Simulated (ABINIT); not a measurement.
# Quasiparticle gap of AlCl3 (C2/m) in ABINIT

Aim: the G0W0 gap of AlCl3 (C2/m) on PBEsol, step by step.

Calculated with ABINIT 10.8.3; PBEsol and many-body steps on it, plane waves.

## 1. The starting structure

Symmetry: C2/m, No. 12, monoclinic system. The conventional cell has a = 5.914 Å, b = 10.234 Å, c = 6.148 Å, α = 90.00°, β = 108.25°, γ = 90.00°. Nearest to Al lie 6 Cl at 2.31 Å. Cl has 2 Al at 2.31 Å nearest. Nearest to Cl lie 2 Al at 2.31 Å. Farther neighbours and most contacts between anions are not listed.

The cell and positions come from the Crystallography Open Database and are kept as given unless a step says otherwise.

## 2. Ground state

This step: ABINIT 10.8.3; DFT, PBEsol, plane waves, norm-conserving pseudopotentials.

The ground-state density comes first.

run.abi

```
acell 3*1.0 Angstrom
rprim 
  2.957000000000 -5.117000000000 0.000000000000
  2.957000000000 5.117000000000 0.000000000000
  -1.925331082300 0.000000000000 5.838750227900
ntypat 2
znucl 13 17
natom 8
typat 1 1 2 2 2 2 2 2
xred 
  0.833800000000 0.166200000000 0.000000000000
  0.166200000000 0.833800000000 0.000000000000
  0.069510000000 0.426890000000 0.775200000000
  0.573110000000 0.930490000000 0.224800000000
  0.930490000000 0.573110000000 0.224800000000
  0.426890000000 0.069510000000 0.775200000000
  0.214700000000 0.214700000000 0.226300000000
  0.785300000000 0.785300000000 0.773700000000
pp_dirpath "pseudos"
pseudos "Al.upf, Cl.upf"
ecut 25
ngkpt 4 4 4
nshiftk 1
shiftk 0 0 0
kptopt 1
chksymbreak 0
nband 32
occopt 1
tolvrs 1e-10
nstep 60
prtwf 0
optforces 0
optstress 0
indata_prefix "in"
outdata_prefix "out"
tmpdata_prefix "tmp"
```

Command:

```console
$ OMP_NUM_THREADS=1 mpirun -n 8 abinit run.abi > log
```

Numbers of over 12 decimals in the logs are rounded to 6 here.

What it wrote:

```text
.Version 10.8.3 of ABINIT. v10.8.2 released Aug 2026.

 Symmetries : space group C2/m (# 12); Bravais mC (1-face-center monocl.)
================================================================================
 Values of the parameters that define the memory need of the present run
     intxc =       0    ionmov =       0      iscf =       7    lmnmax =       6
     lnmax =       6     mgfft =      54  mpssoang =       3    mqgrid =    3001
     natom =       8  nloc_mem =       1    nspden =       1   nspinor =       1
    nsppol =       1      nsym =       4    n1xccc =    2501    ntypat =       2
    occopt =       1   xclevel =       2
-    mband =          32        mffmem =           1         mkmem =           3
       mpw =        7143          nfft =      157464          nkpt =          24
================================================================================
  Rough estimation (10% accuracy) of disk space for files :
================================================================================

--------------------------------------------------------------------------------
------------- Echo of variables that govern the present computation ------------
--------------------------------------------------------------------------------
 -outvars: echo values of preprocessed input variables --------
            acell      1.8897261259E+00  1.8897261259E+00  1.8897261259E+00 Bohr

      chksymbreak           0
             ecut      2.50000000E+01 Hartree
-          fftalg         312

              ixc     -116133
              kpt      0.00000000E+00  0.00000000E+00  0.00000000E+00
                       2.50000000E-01  0.00000000E+00  0.00000000E+00
                       5.00000000E-01  0.00000000E+00  0.00000000E+00
                       2.50000000E-01  2.50000000E-01  0.00000000E+00
                       5.00000000E-01  2.50000000E-01  0.00000000E+00
                      -2.50000000E-01  2.50000000E-01  0.00000000E+00
                       5.00000000E-01  5.00000000E-01  0.00000000E+00
                       0.00000000E+00  0.00000000E+00  2.50000000E-01
                       2.50000000E-01  0.00000000E+00  2.50000000E-01
   [... 13 further rows ...]
                      -2.50000000E-01  2.50000000E-01  5.00000000E-01
                       5.00000000E-01  5.00000000E-01  5.00000000E-01
         kptrlatt        4    0    0      0    4    0      0    0    4
          kptrlen      4.46727662E+01
P           mkmem           3
            natom           8
            nband          32
            ngfft          54      54      54
             nkpt          24
            nstep          60
             nsym           4
           ntypat           2
              occ      2.000000  2.000000  2.000000  2.000000  2.000000  2.000000
                       2.000000  2.000000  2.000000  2.000000  2.000000  2.000000
                       2.000000  2.000000  2.000000  2.000000  2.000000  2.000000
                       2.000000  2.000000  2.000000  2.000000  2.000000  2.000000
                       0.000000  0.000000  0.000000  0.000000  0.000000  0.000000
                       0.000000  0.000000
        optforces           0
        optstress           0
            prtwf           0
            rprim      2.9570000000E+00 -5.1170000000E+00  0.0000000000E+00
[...]
spgroup          12

           tolvrs      1.00000000E-10

             xred      8.3380000000E-01  1.6620000000E-01  0.0000000000E+00
[...]
znucl       13.00000   17.00000

================================================================================

 chkinp: Checking input parameters for consistency.

================================================================================
== DATASET  1 ==================================================================
-   mpi_nproc: 8, omp_nthreads: 1 (-1 if OMP is not activated)

--- !DatasetInfo
iteration_state: {dtset: 1, }
dimensions: {natom: 8, nkpt: 24, mband: 32, nsppol: 1, nspinor: 1, nspden: 1, mpw: 7143, }
cutoff_energies: {ecut:  25.0, pawecutdg:  -1.0, }
electrons: {nelect:   4.80000000E+01, charge:   0.00000000E+00, occopt:   1.00000000E+00, tsmear:   1.00000000E-02, }

 Real(R)+Recip(G) space primitive vectors, cartesian coordinates (Bohr,Bohr^-1):
 R(1)=  5.5879202 -9.6697286  0.0000000  G(1)=  0.0894787 -0.0517078  0.0295057
 R(2)=  5.5879202  9.6697286  0.0000000  G(2)=  0.0894787  0.0517078  0.0295057
 R(3)= -3.6383484  0.0000000 11.0336388  G(3)=  0.0000000  0.0000000  0.0906319
 Unit cell volume ucvol=  1.1923760E+03 bohr^3
 Angles (23,13,12)=  9.90147741E+01  9.90147741E+01  1.19954684E+02 degrees

 getcut: wavevector=  0.0000  0.0000  0.0000  ngfft=  54  54  54
         ecut(hartree)=     25.000   => boxcut(ratio)=   2.06506

--- Pseudopotential description ------------------------------------------------
- Al Generated using ONCVPSP code by D. R. Hamann
- 13.00000   3.00000  180301                  znucl, zion, pspdat
12 -116133 2 -1 1876                          pspcod,pspxc,lmax,lloc,mmax
     nproj     2     2     2
  pspatm : epsatm=    0.68509285
         --- l  ekb(1:nproj) -->
[...]
pspatm: atomic psp has been read  and splines computed

- Cl Generated using ONCVPSP code by D. R. Hamann
- 17.00000   7.00000  180301                  znucl, zion, pspdat
12 -116133 2 -1 1028                          pspcod,pspxc,lmax,lloc,mmax
     nproj     2     2     2
  pspatm : epsatm=    8.95520293
         --- l  ekb(1:nproj) -->
[...]
pspatm: atomic psp has been read  and splines computed

   2.64486736E+03                                ecore*ucvol(ha*bohr**3)
--------------------------------------------------------------------------------

_setup2: Arith. and geom. avg. npw (full set) are    7118.109    7118.098

================================================================================

--- !BeginCycle
iteration_state: {dtset: 1, }
solver: {iscf: 7, nstep: 60, nline: 4, wfoptalg: 0, }
tolerances: {tolvrs: 1.00E-10, }

     iter   Etot(hartree)      deltaE(h)  residm     vres2
 ETOT  1  -103.18169243959    -1.032E+02 3.030E-02 8.196E+01
 ETOT  2  -103.24072376801    -5.903E-02 6.228E-03 8.753E+00
 ETOT  3  -103.24328671789    -2.563E-03 2.141E-03 4.334E-01
 ETOT  4  -103.24331624306    -2.953E-05 1.655E-03 1.237E-01
 ETOT  5  -103.24332364625    -7.403E-06 1.482E-03 1.211E-02
 ETOT  6  -103.24332423640    -5.901E-07 1.002E-03 1.586E-03
 ETOT  7  -103.24332432831    -9.191E-08 2.176E-03 2.051E-05
 ETOT  8  -103.24332433023    -1.923E-09 1.980E-03 9.296E-07
 ETOT  9  -103.24332433029    -6.075E-11 3.156E-03 5.985E-08
 ETOT 10  -103.24332433030    -9.535E-12 1.441E-03 7.826E-09
 ETOT 11  -103.24332433030     3.837E-13 1.171E-03 7.986E-10
 ETOT 12  -103.24332433030    -1.023E-12 3.752E-04 6.817E-11

 At SCF step   12       vres2   =  6.82E-11 < tolvrs=  1.00E-10 =>converged.

--- !ResultsGS
iteration_state: {dtset: 1, }
comment   : Summary of ground state results
lattice_vectors:
- [  5.5879202,  -9.6697286,   0.0000000, ]
- [  5.5879202,   9.6697286,   0.0000000, ]
- [ -3.6383484,   0.0000000,  11.0336388, ]
lattice_lengths: [  11.16819,   11.16819,   11.61804, ]
lattice_angles: [ 99.015,  99.015, 119.955, ] # degrees, (23, 13, 12)
lattice_volume:   1.1923760E+03
convergence: {deltae: -1.023E-12, res2:  6.817E-11, residm:  3.752E-04, diffor:  0.000E+00, }
etotal    :  -1.03243324E+02
entropy   :   0.00000000E+00
fermie    :   3.29536247E-02
cartesian_stress_tensor: null
pressure_GPa: null
xred      :
- [  8.3380E-01,   1.6620E-01,   0.0000E+00, Al]
- [  1.6620E-01,   8.3380E-01,   0.0000E+00, Al]
- [  6.9510E-02,   4.2689E-01,   7.7520E-01, Cl]
- [  5.7311E-01,   9.3049E-01,   2.2480E-01, Cl]
- [  9.3049E-01,   5.7311E-01,   2.2480E-01, Cl]
- [  4.2689E-01,   6.9510E-02,   7.7520E-01, Cl]
- [  2.1470E-01,   2.1470E-01,   2.2630E-01, Cl]
- [  7.8530E-01,   7.8530E-01,   7.7370E-01, Cl]
cartesian_forces: null
force_length_stats: {min: null, max: null, mean: null, }

 Integrated electronic density in atomic spheres:
 ------------------------------------------------
 Atom  Sphere_radius  Integrated_density
[...]
================================================================================

 ----iterations are completed or convergence reached----

 Mean square residual over all n,k,spin=   15.234E-07; max=  37.522E-05
 reduced coordinates (array xred) for    8 atoms
[...]
0.573110000000      0.930490000000      0.224800000000
       0.930490000000      0.573110000000      0.224800000000
       0.426890000000      0.069510000000      0.775200000000
       0.214700000000      0.214700000000      0.226300000000
       0.785300000000      0.785300000000      0.773700000000
 rms dE/dt=  0.0000E+00; max dE/dt=  0.0000E+00; dE/dt below (all hartree)
    1       0.000000000000      0.000000000000      0.000000000000
    2       0.000000000000      0.000000000000      0.000000000000
    3       0.000000000000      0.000000000000      0.000000000000
    4       0.000000000000      0.000000000000      0.000000000000
    5       0.000000000000      0.000000000000      0.000000000000
    6       0.000000000000      0.000000000000      0.000000000000
    7       0.000000000000      0.000000000000      0.000000000000
    8       0.000000000000      0.000000000000      0.000000000000

 cartesian coordinates (angstrom) at end:
    1      2.957000    -3.416109     0.000000
    2      2.957000     3.416109     0.000000
    3     -0.024662     1.828713     4.526199
    4      4.013331     1.828713     1.312551
    5      4.013331    -1.828713     1.312551
    6     -0.024662    -1.828713     4.526199
    7      0.834033     0.000000     1.321309
    8      3.154636     0.000000     4.517441
 length scales=  1.889726125908  1.889726125908  1.889726125908 bohr
              =  1.000000000000  1.000000000000  1.000000000000 angstroms
 prteigrs : about to open file out_EIG
 Fermi (or HOMO) energy (hartree) =   0.03295   Average Vxc (hartree)=  -0.32862
 Eigenvalues (hartree) for nkpt=  24  k points:
 kpt#   1, nband= 32, wtk=  0.01563, kpt=  0.0000  0.0000  0.0000 (reduced coord)
  -0.51424   -0.46789   -0.46226   -0.46174   -0.45033   -0.44981   -0.17560   -0.13906
  -0.10622   -0.10195   -0.09639   -0.08445   -0.07952   -0.04078   -0.02252   -0.01829
  -0.01435   -0.00420   -0.00309    0.01761    0.02055    0.02458    0.02484    0.02608
   0.23013    0.23479    0.28955    0.32444    0.34493    0.34830    0.36397    0.36899
 prteigrs : prtvol=0 or 1, do not print more k-points.

--- !EnergyTerms
iteration_state     : {dtset: 1, }
comment             : Components of total free energy in Hartree
kinetic             :  3.54363514535173E+01
hartree             :  1.83284741881685E+01
xc                  : -2.89475869845338E+01
Ewald energy        : -7.69287941958495E+01
psp_core            :  2.21814871675287E+00
local_psp           : -6.75383250268078E+01
non_local_psp       :  1.41884075184512E+01
total_energy        : -1.03243324330301E+02
total_energy_eV     : -2.80939397567091E+03
band_energy         : -7.18540529914463E+00

== END DATASET(S) ==============================================================
================================================================================

 -outvars: echo values of variables after computation  --------
           etotal     -1.0324332433E+02
            nband          32
             nkpt          24
          spgroup          12
 [... the other variables as echoed above ...]

 Calculation completed.
```

It took 49 s on 8 MPI ranks of Arm Neoverse V2, shared host; peak memory 0.81 GiB; 5.7 min of CPU time.

Numbers from this step:

```yaml
total_energy: -2809.3940 eV
gap: 5.152 eV
k_of_the_valence_top: 0.5, 0.5, 0
k_of_the_conduction_bottom: 0.5, 0, 0.5
least_direct_gap: 5.229 eV
```

The gap is indirect, with the least direct gap 0.08 eV higher.

(Part 1 of 3 ends here.)

[Paths, hosts, dates, memory and timing lines, banners, echoed tables and standing remarks are left out of the program output.]

[Logs are printed without paths, hosts, clocks, repeated set-up lines and the standing remarks that a program may print on its own settings, such as how far it seeks lower states.]

[Runs of the session that timed out or met a known fault of the program may be left out.]

[Hosts, paths, dates, database ids (printed as entryN), source tags and the programs' standing remarks are cut or masked in the printed files.]

[G0W0 gaps are taken among the corrected bands and points alone; a level outside them can change the order at an edge.]

[Where the unnamed code stands beside ABINIT at settings called matched, ABINIT's density can come from a denser mesh and the files from another edition; pairs whose starting gaps differed by over 0.03 eV were left out, so agreement reads better than it is.]
